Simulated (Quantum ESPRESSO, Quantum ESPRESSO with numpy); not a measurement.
# MgTe: Seebeck coefficient, 600 K against p-type doping, fitted and tested on a withheld row

System: MgTe, 2 Mg and 2 Te in the cell, space group P6_3mc. Cell as run: a = 4.520, b = 4.520, c = 7.330 Å, angles 90.0, 90.0, 120.0°, 4 atoms. From the study “MgTe: band edges, effective masses and transport”.

Method: DFT PBEsol, scalar-relativistic, plane waves, PseudoDojo norm-conserving pseudopotentials (Quantum ESPRESSO 7.5). Settings shared by all rows: cutoff 84 Ry. Semilocal functionals usually give gaps that are too small, and light masses that are too light along with them. Spin–orbit coupling is left out, which can shift and split bands of the heavier elements.

Mean of the diagonal.

Results; the value marked ? is withheld:

```csv
p-type doping (cm⁻³),"Seebeck coefficient, 600 K (μV/K)"
1.000e17,843.4
1.000e18,645.2
3.000e18,550.9
1.000e19,?
3.000e19,357.0
1.000e20,264.2
3.000e20,193.3
1.000e21,131.3
```

**Question.** Choose a law, fit it, and give the withheld Seebeck coefficient, 600 K (p-type doping = 1.000e19 cm⁻³).

**Law.** For a non-degenerate semiconductor the Seebeck coefficient moves by (k/e) ln 10 = 198 μV/K for each decade of carriers, a straight line in log10 n. Only rows with |S| over 200 μV/K (a picked bound, near the onset of degeneracy) and past any maximum of |S| are used. In symbols, S = c0 + c1 log10 n, with Seebeck coefficient, 600 K in μV/K.

**Fit.** Least squares on 5 rows: the means are 18.5908 for log10 n and 532.14 for the value; the sums about the means are Sxx = 5.66383 and Sxy = -1096.87. So c1 = Sxy/Sxx = -193.663 and c0 = 532.14 − c1 × 18.5908 = 4132.48.

```csv
p-type doping (cm⁻³),log10 n,computed,fit,computed − fit
1.000e17,17,843.4,840.21,3.19
1.000e18,18,645.2,646.55,-1.35
3.000e18,18.477,550.9,554.17,-3.27
3.000e19,19.477,357.0,360.51,-3.51
1.000e20,20,264.2,259.22,4.98
```

The slope is -194 μV/K a decade, 98 % of the non-degenerate 198.

**Prediction.** At p-type doping = 1.000e19 cm⁻³, log10 n = 19, so the law predicts 452.88 μV/K. The computed value is 448.3 μV/K, 4.58 below the prediction (1.0 % of it). The row lies between fitted rows, so this is an interpolation. The miss is 1.3 times the rms residual of the fit, 3.46.

Measured cost of this study's runs, whether or not they are used above (Quantum ESPRESSO's pw.x, PBEsol, MgTe, 4 atoms, cutoff 84 Ry), all on 4 MPI ranks of Arm Neoverse V2, shared host:

| run | k-mesh | dense mesh | runs | wall time |
| --- | --- | --- | --- | --- |
| SCF | 6×6×4 | – | 1 | 27 s |
| SCF | 9×9×4 | – | 1 | 60 s |
| states at fixed density | 18×18×8 | 18×18×8 | 1 | 2.6 min |
| bands at fixed density | – | – | 3 | 16 s to 3 min each |

Each time is that of one step. Some steps read the files of earlier runs, which need not all be listed here.

[Launcher and loader lines and one remark on files are left out of these logs.]

[Logs are printed without paths, hosts, clocks, repeated set-up lines and the standing remarks that a program may print on its own settings, such as how far it seeks lower states.]

[Hosts, paths, dates, database ids (printed as entryN), source tags and the programs' standing remarks are cut or masked in the printed files.]
